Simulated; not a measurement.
# Angle-resolved view of monolayer H-MoSe2, part 2 of 4

Aim: the bands that angle-resolved photoemission would see on monolayer H-MoSe2, and the vacuum level.

What experiments report for this system:
- Band energy, valence band maximum at K minus that at Gamma: 0.44 eV (micro-ARPES; exfoliated monolayer, graphene cap, graphite support; 110 K; Monolayer on graphite with graphene cap; analyzer energy resolution about 50 meV). “Determination of band offsets, hybridization, and exciton binding in 2D semiconductor heterostructures”, 2017, pmc:5298850.
- Spin–orbit splitting, valence band splitting at K: 180 meV (ARPES (earlier work); monolayer MoSe2; rounded literature value quoted for comparison). Quoted in “Electronic Structure, Surface Doping, and Optical Response in Epitaxial WSe2 Thin Films”, 2016, arxiv:1603.06308.
- Work function, local work function difference between wire and hole regions (not absolute): 0.16 eV (field emission resonance spectroscopy with STM; MBE-grown islands on hBN nanomesh on Ru(0001); 77 K; Work function difference approximated from first field emission resonance peak; modulation imposed by underlying hBN/Ru moiré, not an absolute work function). “Band gap renormalization and work function tuning in MoSe2/hBN/Ru(0001) heterostructures”, 2016, arxiv:1609.01777.

DFT, PBE, plane-wave PAW, default files, scalar-relativistic (the session's first sound run).

So far, gap on the k-mesh (eV): step 2 (the crystal that the slab is cut from) 0.888.

**4. Bands by layer**

The main run: bands along the zone's path, the projected DOS and the planar potential.

Contents of input.yaml:

```yaml
crystal:
  lattice:
    - [3.2880000002, 0.0, 0.0]
    - [-1.6440000001, 2.8474915278, 0.0]
    - [0.0, 0.0, 18.225]
  atoms:
    - { symbol: Se, position: [0.6666666667, 0.3333333333, 0.5918096258] }
    - { symbol: Mo, position: [0.3333333333, 0.6666666667, 0.5] }
    - { symbol: Se, position: [0.6666666667, 0.3333333333, 0.4081903742] }
kpoints:
  mp_grid: { grid: [12, 12, 1] }
scf:
  occupations: { method: fermi_dirac, width: 0.02 }
  n_extra_bands: 8
hamiltonian:
  xc: pbe
  pseudopotentials: { kind: paw }
output:
  forces: true
  write_potential: true
  volumetric_format: []
  efg: { contact_densities: true }
  dos:
    projected: true
    de: 0.05
    e_range: [-30, 12]
    method: { smearing: { sigma: 0.12, scheme: gaussian } }
  eigenstates:
    kpoints:
      - [0.33333333, 0.33333333, 0.0]
      - [0.31666667, 0.31666667, 0.0]
      - [0.3, 0.3, 0.0]
      - [0.28333333, 0.28333333, 0.0]
      - [0.26666667, 0.26666667, 0.0]
      - [0.25, 0.25, 0.0]
      # [... 40 more points ...]
      - [0.36666667, 0.26666667, 0.0]
      - [0.35, 0.3, 0.0]
    e_range: [-8.0, 6.0]
    unfold:
      supercell_matrix: [[1, 0, 0], [0, 1, 0], [0, 0, 1]]
      layers:
        axis: 3
        edges: [0.192044, 0.433642, 0.455761, 0.544239, 0.566358, 0.807956]
```

On the command line:

```
$ dft run input.yaml --threads 2 --pin off --max-ram 4096MiB --backend cpu --events-out ev --progress --plain --runs-dir out
```

Numbers of over 12 decimals in the logs are rounded to 6 here.

The log of the run:

```text
[...]
Crystal: 3 atoms, lattice volume = 170.633 Å³
Basis set: ecut = 420 eV, 3397 PW (Γ), exchange–correlation on 48×48×250 points (8 copies of the dense FFT grid, shifted against one another)
Bands: 31, of which v1, the nominal top of the filled ones, is band 23 counted from 1 (22 counted from 0)
Symmetry: 12 space group operations
[...]
k-points: 19 of 144 (time reversal used)
[...]
SCF iter   1: F=—  HF=-15896.211713 eV  |F-HF|=—  |Δ(HF+E_count)|=         —  Δρ=2.96e-3  dr2=4.96e-3  ethr=1.77e-3  ⟨swp⟩=9.3  Hψ=2891  notcnv=0
[...]
SCF iter   8: F=-15896.218422 eV  HF=-15896.218422 eV  |F-HF|=1.52e-8  |Δ(HF+E_count)|=   2.99e-8  Δρ=1.56e-6  dr2=3.85e-9  ethr=2.17e-10  ⟨swp⟩=12.1  Hψ=3800  notcnv=0
SCF 1 converged in 8 iterations: F = -15896.218422 eV  dr2 = 3.85e-9
[...]
WARN: The output density's exchange-correlation potential varies sharply where the density is thin. Do not read a vacuum level from v_tot or v_xc, or from such a field of the output density. On a cell that repeats whose density bears no net charge and no dipole along the vacuum's axis use v_es (v_loc + v_h of the components); under efield.dipole_correction with no amplitude use v_es + v_field, which holds any externa [...]
SCF converged after 8 iterations
Free energy (F): -15896.218422 eV
[...]
Internal energy: -15896.218422 eV  (E = F + TS)
E sigma→0 (E₀):  -15896.218422 eV
Fermi energy:    1.636112 eV
[...]
--- Forces (eV/Å), atoms counted from 1 ---
  atom   1  Se     0.00000000     0.00000000     0.11228414
  atom   2  Mo     0.00000000    -0.00000000     0.00000000
  atom   3  Se     0.00000000     0.00000000    -0.11228414
  max |Σ_I F_I| component: 4.05e-17 eV/Å
[...]
atom   1  Se V_zz =   -10.532221   η = 0.0000   by run symmetry: allowed
            electrostatic potential = -4702.283344 V   contact ρ = 262887.485501 e/Å³
  atom   2  Mo V_zz =    -6.492913   η = 0.0000   by run symmetry: allowed
            electrostatic potential = -6340.783695 V   contact ρ = 595249.009386 e/Å³
  atom   3  Se V_zz =   -10.532221   η = 0.0000   by run symmetry: allowed
            electrostatic potential = -4702.283344 V   contact ρ = 262887.485501 e/Å³
--- Band table (eV; the first three rows and the last of 19) ---
  k-point 0: bands = [... 19 lower, -1.0536, -0.2451, -0.2451, 0.5263, 3.7770, 3.7770, 4.0071, 4.0071, ... 4 higher]
  k-point 1: bands = [... 19 lower, -1.1419, -0.4037, -0.1227, 0.5027, 3.4979, 3.5703, 3.8601, 3.9214, ... 4 higher]
  k-point 2: bands = [... 19 lower, -0.8706, -0.7802, -0.1699, 0.3585, 2.9311, 3.2221, 3.5142, 4.2435, ... 4 higher]
  k-point 18: bands = [... 19 lower, -2.5382, -2.1196, -1.3051, 0.8687, 2.4059, 3.4176, 3.9832, 5.3186, ... 4 higher]
```

The job ended after 14 s (2 threads of Arm Neoverse V2, shared host; peak memory 0.51 GiB).

Numbers from this step:

| Property | Result |
| --- | --- |
| free energy | -15896.2184 eV |
| Fermi energy | 1.636 eV |
| gap on the k-mesh | 1.537 eV |
| share of occupied states in no projected shell | 0.0093 of the occupied states in the window |
| ionisation potential, upper face | 5.285 eV |
| ionisation potential, lower face | 5.285 eV |

A(k,E), total over k along the path and E. Zero: valence-band maximum.

Ten even steps from '0' (0.04 eV⁻¹) to '9' (4.21 eV⁻¹), each cell a mean:
```
011222221001110001223333332110
110000112323432232112333332111
343211111479998521232111113543
233555555652224655422233333222
123333344210000233455433333221
221112211000000001110000000122
000000000000000000000000000000
100000000000000000000000000001
222110001122222110000011122222
001223344433333333223455311000
000123332345665445554321210000
012222334543433555433222232110
322122123367776422332222234333
222321233531113531112333222322
456543443100000134200111122454
343345420000000002543222223333
311132210000000000133211111113
444433222100000012222232222334
232210001222122210012211123432
000000000001110000000122221000
000000000000000000000000000000
000000000000000000000000000000
```
Columns: k along the path (Å⁻¹) from 0 to 3.01; rows upwards: E (eV) from -6.93 to 4.13.

A(k,E), top over k along the path and E. Zero: valence-band maximum.

Values in eV⁻¹, 12 rows by 16 columns, each cell a mean:
```
0.07 0.09 0.16 0.21 0.23 0.19 0.28 0.21 0.21 0.24 0.25 0.31 0.33 0.33 0.13 0.07
0.26 0.24 0.19 0.17 0.32 0.76 0.88 0.87 0.54 0.30 0.20 0.12 0.09 0.12 0.26 0.26
0.09 0.13 0.22 0.35 0.40 0.19 0.08 0.11 0.30 0.34 0.28 0.16 0.09 0.08 0.08 0.09
0.03 0.03 0.05 0.07 0.06 0.04 0.04 0.04 0.05 0.05 0.04 0.03 0.03 0.03 0.03 0.03
0.09 0.09 0.07 0.07 0.11 0.15 0.15 0.15 0.12 0.06 0.05 0.08 0.12 0.13 0.10 0.09
0.04 0.08 0.27 0.41 0.41 0.37 0.34 0.36 0.41 0.40 0.35 0.36 0.36 0.20 0.06 0.04
0.23 0.29 0.31 0.26 0.31 0.37 0.45 0.41 0.32 0.38 0.37 0.31 0.29 0.42 0.34 0.23
0.45 0.47 0.33 0.31 0.36 0.23 0.09 0.15 0.32 0.21 0.17 0.21 0.22 0.26 0.49 0.47
0.49 0.40 0.46 0.41 0.13 0.03 0.02 0.03 0.06 0.32 0.42 0.25 0.22 0.23 0.29 0.47
0.47 0.45 0.34 0.21 0.16 0.07 0.04 0.05 0.12 0.19 0.28 0.34 0.32 0.31 0.36 0.47
0.14 0.11 0.06 0.03 0.05 0.14 0.16 0.16 0.09 0.04 0.07 0.24 0.30 0.30 0.24 0.14
0.02 0.02 0.02 0.01 0.01 0.01 0.02 0.02 0.01 0.01 0.01 0.03 0.05 0.04 0.03 0.02
```
Columns: k along the path (Å⁻¹) from 0 to 3.01; rows upwards: E (eV) from -6.93 to 4.13.

A(k,E), middle over k along the path and E. Zero: valence-band maximum.

Values in eV⁻¹, 12 rows by 16 columns, each cell a mean:
```
0.30 0.32 0.40 0.39 0.34 0.20 0.24 0.20 0.26 0.37 0.44 0.62 0.69 0.73 0.43 0.31
0.91 1.02 0.76 0.50 0.55 0.93 0.91 0.98 0.78 0.64 0.55 0.45 0.55 0.72 1.03 0.91
0.68 0.76 0.95 0.99 0.78 0.27 0.10 0.14 0.50 0.74 0.96 1.09 1.04 0.91 0.74 0.68
0.27 0.15 0.15 0.17 0.11 0.07 0.07 0.07 0.08 0.11 0.12 0.12 0.12 0.12 0.16 0.27
0.65 0.51 0.25 0.17 0.22 0.35 0.38 0.37 0.28 0.14 0.12 0.14 0.18 0.38 0.56 0.65
0.12 0.25 0.53 0.67 0.60 0.69 0.94 0.84 0.60 0.78 0.86 0.70 0.57 0.31 0.16 0.12
0.28 0.25 0.29 0.40 0.77 1.09 1.29 1.19 0.95 0.70 0.43 0.33 0.31 0.38 0.31 0.28
0.29 0.40 0.38 0.46 0.68 0.63 0.33 0.46 0.72 0.33 0.31 0.39 0.40 0.36 0.39 0.30
0.51 0.45 0.56 0.56 0.27 0.08 0.07 0.07 0.15 0.48 0.48 0.42 0.44 0.45 0.45 0.50
0.34 0.40 0.41 0.42 0.38 0.17 0.09 0.12 0.29 0.43 0.39 0.25 0.21 0.22 0.29 0.34
0.13 0.10 0.07 0.06 0.12 0.33 0.40 0.38 0.21 0.08 0.11 0.21 0.20 0.20 0.17 0.13
0.02 0.02 0.02 0.02 0.02 0.03 0.04 0.04 0.03 0.02 0.02 0.03 0.04 0.03 0.02 0.02
```
Columns: k along the path (Å⁻¹) from 0 to 3.01; rows upwards: E (eV) from -6.93 to 4.13.

Peaks of A(k,E) at the labelled points: for each region the eleven nearest the zero at most, each over 6 % of that point's highest, and the highest may be left out; weight and spread sum the levels within three half widths or 0.3 eV, so near peaks share levels. Peaks of the spectral function, the first 40 of 73 rows:

| point | weight on | E (eV) | A (1/eV) | weight near the peak | rms spread of levels (eV) |
| --- | --- | --- | --- | --- | --- |
| K | total | -5.07 | 1.91 | 2 | 0.257 |
| K | total | -4.57 | 2.072 | 3 | 0.437 |
| K | total | -4.01 | 2.073 | 2 | 0.278 |
| K | total | -3.39 | 2.169 | 2 | 0.209 |
| K | total | -3.01 | 2.098 | 2 | 0.209 |
| K | total | -2.17 | 1.785 | 1 | 0 |
| K | total | 0.01 | 1.672 | 1 | 0 |
| K | total | 1.55 | 1.726 | 1 | 0 |
| K | total | 2.55 | 1.869 | 2 | 0.283 |
| K | total | 3.11 | 1.851 | 2 | 0.283 |
| K | top | -5.07 | 0.506 | 0.587 | 0.255 |
| K | top | -4.57 | 0.661 | 0.884 | 0.422 |
| K | top | -4.01 | 0.613 | 0.63 | 0.277 |
| K | top | -3.39 | 0.568 | 0.634 | 0.201 |
| K | top | -2.99 | 0.766 | 0.634 | 0.201 |
| K | top | -2.17 | 0.471 | 0.258 | 0 |
| K | top | 0.01 | 0.157 | 0.089 | 0 |
| K | top | 1.55 | 0.096 | 0.044 | 0 |
| K | top | 2.55 | 0.398 | 0.343 | 0.265 |
| K | top | 3.11 | 0.229 | 0.343 | 0.265 |
| K | middle | -5.07 | 0.507 | 0.407 | 0.237 |
| K | middle | -4.57 | 0.332 | 0.642 | 0.478 |
| K | middle | -4.01 | 0.501 | 0.36 | 0.264 |
| K | middle | -3.41 | 0.813 | 0.748 | 0.321 |
| K | middle | -2.17 | 0.59 | 0.339 | 0 |
| K | middle | 0.01 | 1.272 | 0.774 | 0 |
| K | middle | 1.55 | 1.302 | 0.772 | 0 |
| K | middle | 2.55 | 0.96 | 1.174 | 0.278 |
| K | middle | 3.11 | 1.234 | 1.174 | 0.278 |
| Γ | total | -5.47 | 1.619 | 1 | 0 |
| Γ | total | -2.07 | 4.279 | 3 | 0.087 |
| Γ | total | -1.11 | 3.523 | 2 | 0 |
| Γ | total | -0.35 | 1.892 | 1 | 0 |
| Γ | total | 3.05 | 4.861 | 4 | 0.115 |
| Γ | top | -5.47 | 0.334 | 0.207 | 0 |
| Γ | top | -1.95 | 0.739 | 0.524 | 0.09 |
| Γ | top | -1.11 | 0.558 | 0.309 | 0 |
| Γ | top | -0.35 | 0.338 | 0.179 | 0 |
| Γ | top | 3.09 | 1.474 | 1.204 | 0.115 |
| Γ | middle | -5.47 | 0.808 | 0.5 | 0 |

The DOS has structure finer than the step of the table below, so its rows give means over 1 eV, whole bins alone (the curve runs from -16.0 to 6.09 eV). Peaks (eV: height): total -12.4: 4.65, -3.7: 5.36, 1.9: 4.64, 2.3: 5.88; Se 4p -4.8: 2.72, -3.7: 3.31, -3.1: 2.74, -1.4: 2.67; Mo 4d -0.7: 1.97, 1.9: 3.20, 2.3: 3.67, 4.0: 1.73; Se 4s -12.4: 3.98; Mo 5s -13.9: 0.197, -13.6: 0.212, -3.7: 0.225, 5.8: 0.385.

* holds the states left over by the projection beside any projected weight of its own. Table of DOS by E, zero at the valence-band maximum; means over each step; values in states/eV/cell:

| E (eV) | total | Se 4p | Mo 4d | Se 4s | Mo 5s | Mo 5p* |
| --- | --- | --- | --- | --- | --- | --- |
| -15 | 2.5e-4 | 0 | 0 | 1.5e-4 | 9.1e-5 | 0 |
| -14 | 0.456 | 0.0123 | 0.00467 | 0.301 | 0.136 | 0.00177 |
| -13 | 1.94 | 0.0642 | 0.117 | 1.62 | 0.116 | 0.0161 |
| -12 | 1.60 | 0.0228 | 0.188 | 1.37 | 0.0141 | 0.00776 |
| -11 | 0 | 0 | 0 | 0 | 0 | 0 |
| -10 | 0 | 0 | 0 | 0 | 0 | 0 |
| -9 | 0 | 0 | 0 | 0 | 0 | 0 |
| -8 | 0 | 0 | 0 | 0 | 0 | 0 |
| -7 | 0 | 0 | 0 | 0 | 0 | 0 |
| -6 | 0.212 | 0.147 | 0.0388 | 0.00495 | 0.0175 | 0.00307 |
| -5 | 2.58 | 1.66 | 0.735 | 0.0533 | 0.0938 | 0.0368 |
| -4 | 2.19 | 1.39 | 0.569 | 0.122 | 0.0754 | 0.0378 |
| -3 | 2.49 | 1.50 | 0.882 | 0.0481 | 0.0239 | 0.0320 |
| -2 | 2.84 | 1.74 | 0.986 | 0.0597 | 0.00990 | 0.0432 |
| -1 | 2.82 | 1.54 | 1.17 | 0.0300 | 0.0191 | 0.0585 |
| 0 | 0.871 | 0.261 | 0.583 | 0.00451 | 0.00759 | 0.0150 |
| 1 | 0.0337 | 0.0103 | 0.0215 | 2.7e-4 | 8.1e-4 | 8.6e-4 |
| 2 | 3.74 | 1.13 | 2.41 | 0.0557 | 0.0494 | 0.0962 |
| 3 | 2.36 | 1.02 | 1.16 | 0.0638 | 0.00799 | 0.105 |
| 4 | 1.85 | 0.884 | 0.837 | 0.0656 | 2.9e-4 | 0.0676 |
| 5 | 0.534 | 0.0170 | 0.0162 | 0.0109 | 0.0357 | 0.454 |

Sums over each group's atoms; a table of it gives point samples, which can step over narrow peaks. Table of DOS of the group by E, zero at the valence-band maximum; values in states/eV:

| E (eV) | layer 2: Mo 4d | layer 1: Se 4p | layer 3: Se 4p | layer 1: Se 4s | layer 3: Se 4s | layer 2: Mo 5s |
| --- | --- | --- | --- | --- | --- | --- |
| -15 | 0 | 0 | 0 | 0 | 0 | 0 |
| -14 | 0.00431 | 0.00650 | 0.00650 | 0.187 | 0.187 | 0.188 |
| -13 | 0.0906 | 0.0332 | 0.0332 | 0.777 | 0.777 | 0.105 |
| -12 | 0.0861 | 0.00243 | 0.00243 | 0.270 | 0.270 | 0.00118 |
| -11 | 0 | 0 | 0 | 0 | 0 | 0 |
| -10 | 0 | 0 | 0 | 0 | 0 | 0 |
| -9 | 0 | 0 | 0 | 0 | 0 | 0 |
| -8 | 0 | 0 | 0 | 0 | 0 | 0 |
| -7 | 0 | 0 | 0 | 0 | 0 | 0 |
| -6 | 0.00119 | 0.00260 | 0.00260 | 7.4e-5 | 7.4e-5 | 6.5e-4 |
| -5 | 0.929 | 1.03 | 1.03 | 0.0284 | 0.0284 | 0.132 |
| -4 | 0.406 | 0.507 | 0.507 | 0.0420 | 0.0420 | 0.0502 |
| -3 | 1.12 | 1.08 | 1.08 | 0.0273 | 0.0273 | 0.0188 |
| -2 | 0.976 | 0.963 | 0.963 | 0.0443 | 0.0443 | 0.00484 |
| -1 | 0.859 | 0.826 | 0.826 | 0.00989 | 0.00989 | 0.0195 |
| 0 | 0.290 | 0.0418 | 0.0418 | 1.9e-4 | 1.9e-4 | 0.00302 |
| 1 | 0 | 0 | 0 | 0 | 0 | 0 |
| 2 | 2.37 | 0.493 | 0.493 | 0.0136 | 0.0136 | 0.0330 |
| 3 | 1.15 | 0.559 | 0.559 | 0.0317 | 0.0317 | 0.00415 |
| 4 | 1.40 | 0.735 | 0.735 | 0.0536 | 0.0536 | 0 |
| 5 | 0.00968 | 0.00650 | 0.00650 | 0.00552 | 0.00552 | 0.0275 |
| 6 | 0.0293 | 0.0236 | 0.0236 | 0.0128 | 0.0128 | 0.213 |

This run's widths, added to any smearing of the DOS itself: Gaussian 0.1 eV, Lorentzian 0.2 eV. Table of intensity by binding energy, zero at the valence-band maximum; values in % of the maximum within 13 eV:

```csv
binding energy (eV),60 eV,600 eV,1486.7 eV,5414.7 eV
-1.0,2.01,2.03,1.32,0.492
-0.5,4.14,4.09,2.59,0.904
0.0,24.6,23.0,13.6,4.06
0.5,94.6,90.6,55.0,17.6
1.0,69.7,75.0,51.4,20.1
1.5,83.0,91.3,64.0,26.1
2.0,77.6,85.3,60.1,25.0
2.5,54.5,57.4,38.7,14.8
3.0,82.4,91.0,64.1,26.5
3.5,58.8,66.1,48.5,22.5
4.0,46.1,52.5,38.9,18.2
4.5,43.2,48.8,35.2,15.2
5.0,67.7,76.5,55.3,24.0
5.5,24.3,28.7,21.7,10.2
6.0,4.13,4.79,3.58,1.67
6.5,1.79,2.02,1.49,0.712
7.0,1.16,1.29,0.966,0.485
7.5,0.874,0.963,0.731,0.394
8.0,0.722,0.788,0.612,0.359
8.5,0.645,0.697,0.559,0.360
9.0,0.623,0.665,0.553,0.393
9.5,0.656,0.691,0.599,0.467
10.0,0.765,0.795,0.719,0.609
10.5,1.02,1.04,0.981,0.888
11.0,1.63,1.65,1.60,1.53
11.5,3.67,3.69,3.65,3.58
12.0,27.0,26.8,26.5,26.2
12.5,91.9,92.4,93.2,93.7
13.0,46.9,48.0,49.9,51.4
13.5,18.0,18.6,19.8,20.7
14.0,11.3,11.7,12.5,13.3
14.5,2.41,2.48,2.60,2.70
15.0,0.925,0.950,0.962,0.959
15.5,0.582,0.598,0.593,0.576
16.0,-,-,-,-
```

Maxima picked by a test of local sharpness, so broad peaks and shoulders can be missing; peaks within 0.45 eV of a curve's cut are left out. Valence peaks, by row:

```csv
photon energy (eV),binding energy (eV),height (% of the maximum within 13 eV),main shell,its share (%)
60,12.38,99.88,Se 4s,79.02
60,4.783,80.42,Mo 4d,63.42
60,3.733,87.06,Mo 4d,58.56
60,2.983,82.91,Mo 4d,67.34
60,1.683,88,Mo 4d,67.65
60,0.6325,100,Mo 4d,84.46
600,12.38,100,Se 4s,81.44
600,4.833,90.79,Se 4p,49.89
600,3.733,98.89,Se 4p,49.14
600,2.983,91.23,Mo 4d,51.98
600,1.683,96.52,Mo 4d,52.38
600,0.6825,97.35,Mo 4d,73.02
1487,12.38,100,Se 4s,89.71
1487,4.833,65.45,Se 4p,62.11
1487,3.733,73.6,Se 4p,59.26
1487,3.033,64.67,Se 4p,60.48
1487,1.683,67.67,Se 4p,58.25
1487,0.6825,60.35,Mo 4d,60.59
5415,12.38,100,Se 4s,97.22
5415,4.833,28.14,Se 4p,74.28
5415,3.733,35.23,Se 4p,63.65
5415,3.033,26.99,Se 4p,74.5
5415,1.733,28.02,Se 4p,72.94
5415,0.9325,20.86,Se 4p,71.08
```

From the valence-band maximum. The planar mean, electrostatic potential by z:

```
z (Å)  planar mean, electrostatic potential (eV)
  0.0                                       5.29
  0.5                                       5.29
  1.0                                       5.29
  1.5                                       5.29
  2.0                                       5.29
  2.5                                       5.29
  3.0                                       5.29
  3.5                                       5.28
  4.0                                       5.28
  4.5                                       5.28
  5.0                                       5.25
  5.5                                       5.12
  6.0                                       4.54
  6.5                                       1.75
  7.0                                      -3.55
  7.5                                      -4.73
  8.0                                      -5.19
  8.5                                      -8.49
  9.0                                      -16.4
  9.5                                      -12.8
 10.0                                      -5.55
 10.5                                      -4.95
 11.0                                      -4.30
 11.5                                      -1.13
 12.0                                       3.81
 12.5                                       4.96
 13.0                                       5.21
 13.5                                       5.27
 14.0                                       5.28
 14.5                                       5.28
 15.0                                       5.29
 15.5                                       5.29
 16.0                                       5.29
 16.5                                       5.29
 17.0                                       5.29
 17.5                                       5.29
 18.0                                       5.29
```

Shapes are the site's partial DOS without matrix elements, which overweights lines from ligand s bands. Table of intensity by emission energy less the core level's binding energy, zero at the valence-band maximum; read off at these points; values in % of the unpolarised maximum:

```csv
emission energy less the core level's binding energy (eV),Se K-beta valence,"Se K-beta valence, E along x","Se K-beta valence, E along y","Se K-beta valence, E along z",Se L3-N1,Mo L-beta2
-16.0,1.89,1.88,1.88,1.89,3.85,1.93
-15.0,2.46,2.49,2.49,2.41,8.99,2.92
-14.0,3.50,3.60,3.60,3.29,30.6,5.53
-13.0,4.72,4.92,4.92,4.32,83.7,12.0
-12.0,4.93,5.03,5.03,4.73,67.8,13.0
-11.0,5.07,5.11,5.11,5.00,14.6,6.80
-10.0,6.18,6.22,6.22,6.10,5.51,5.28
-9.0,8.43,8.54,8.54,8.22,2.95,5.88
-8.0,12.7,13.0,13.0,12.1,1.94,8.05
-7.0,21.7,22.7,22.7,19.8,1.56,13.3
-6.0,42.6,45.2,45.2,37.5,1.97,27.9
-5.0,74.1,76.6,76.6,69.1,3.79,56.5
-4.0,92.4,88.1,88.1,101,6.19,73.1
-3.0,99.8,94.2,94.2,111,4.73,89.9
-2.8,100.0,94.3,94.3,111,4.17,92.4
-2.7,100.0,94.2,94.2,112,3.96,93.4
-2.0,98.4,90.6,90.6,114,3.80,98.5
-1.0,80.7,73.5,73.5,95.1,2.45,98.8
0.0,47.0,43.5,43.5,53.9,1.08,66.3
1.0,23.8,22.2,22.2,27.0,0.507,27.1
```

Sums over each group's atoms; left-over states aren't shared out by site. Site centres, by row:

| group | element | shell | occupied states | centre of occupied part (eV) | centre up to the window's top (eV) |
| --- | --- | --- | --- | --- | --- |
| layer 1 | Se | 4s | 1.808 | -11.88 | -11.04 |
| layer 1 | Se | 4p | 4.172 | -3.027 | -1.415 |
| layer 2 | Mo | 5s | 0.5133 | -8.869 | -4.3 |
| layer 2 | Mo | 4d | 5.27 | -2.966 | -0.3901 |
| layer 3 | Se | 4s | 1.808 | -11.88 | -11.04 |
| layer 3 | Se | 4p | 4.172 | -3.027 | -1.415 |

Shapes are the site's partial DOS without matrix elements, which overweights lines from ligand s bands. Emission peaks, by row:

```
                        line  energy (eV)  height (%)
           Se K-beta valence       -2.733         100
Se K-beta valence, E along x       -2.833       94.32
Se K-beta valence, E along y       -2.833       94.32
Se K-beta valence, E along z       -2.033       114.2
                    Se L3-N1       -12.58         100
                    Se L3-N1       -3.683       6.818
                  Mo L-beta2       -12.43        14.6
                  Mo L-beta2       -1.433         100
```

(Part 2 of 4 ends here.)

[Logs are printed without paths, hosts, clocks, repeated set-up lines and the standing remarks that a program may print on its own settings, such as how far it seeks lower states.]

[Hosts, paths, dates, database ids (printed as entryN), source tags and the programs' standing remarks are cut or masked in the printed files.]

[Maps of the electrostatic potential energy from the program leave out the sawtooth potential of an applied field or a dipole correction, so their vacuum need not be flat; work functions include it.]
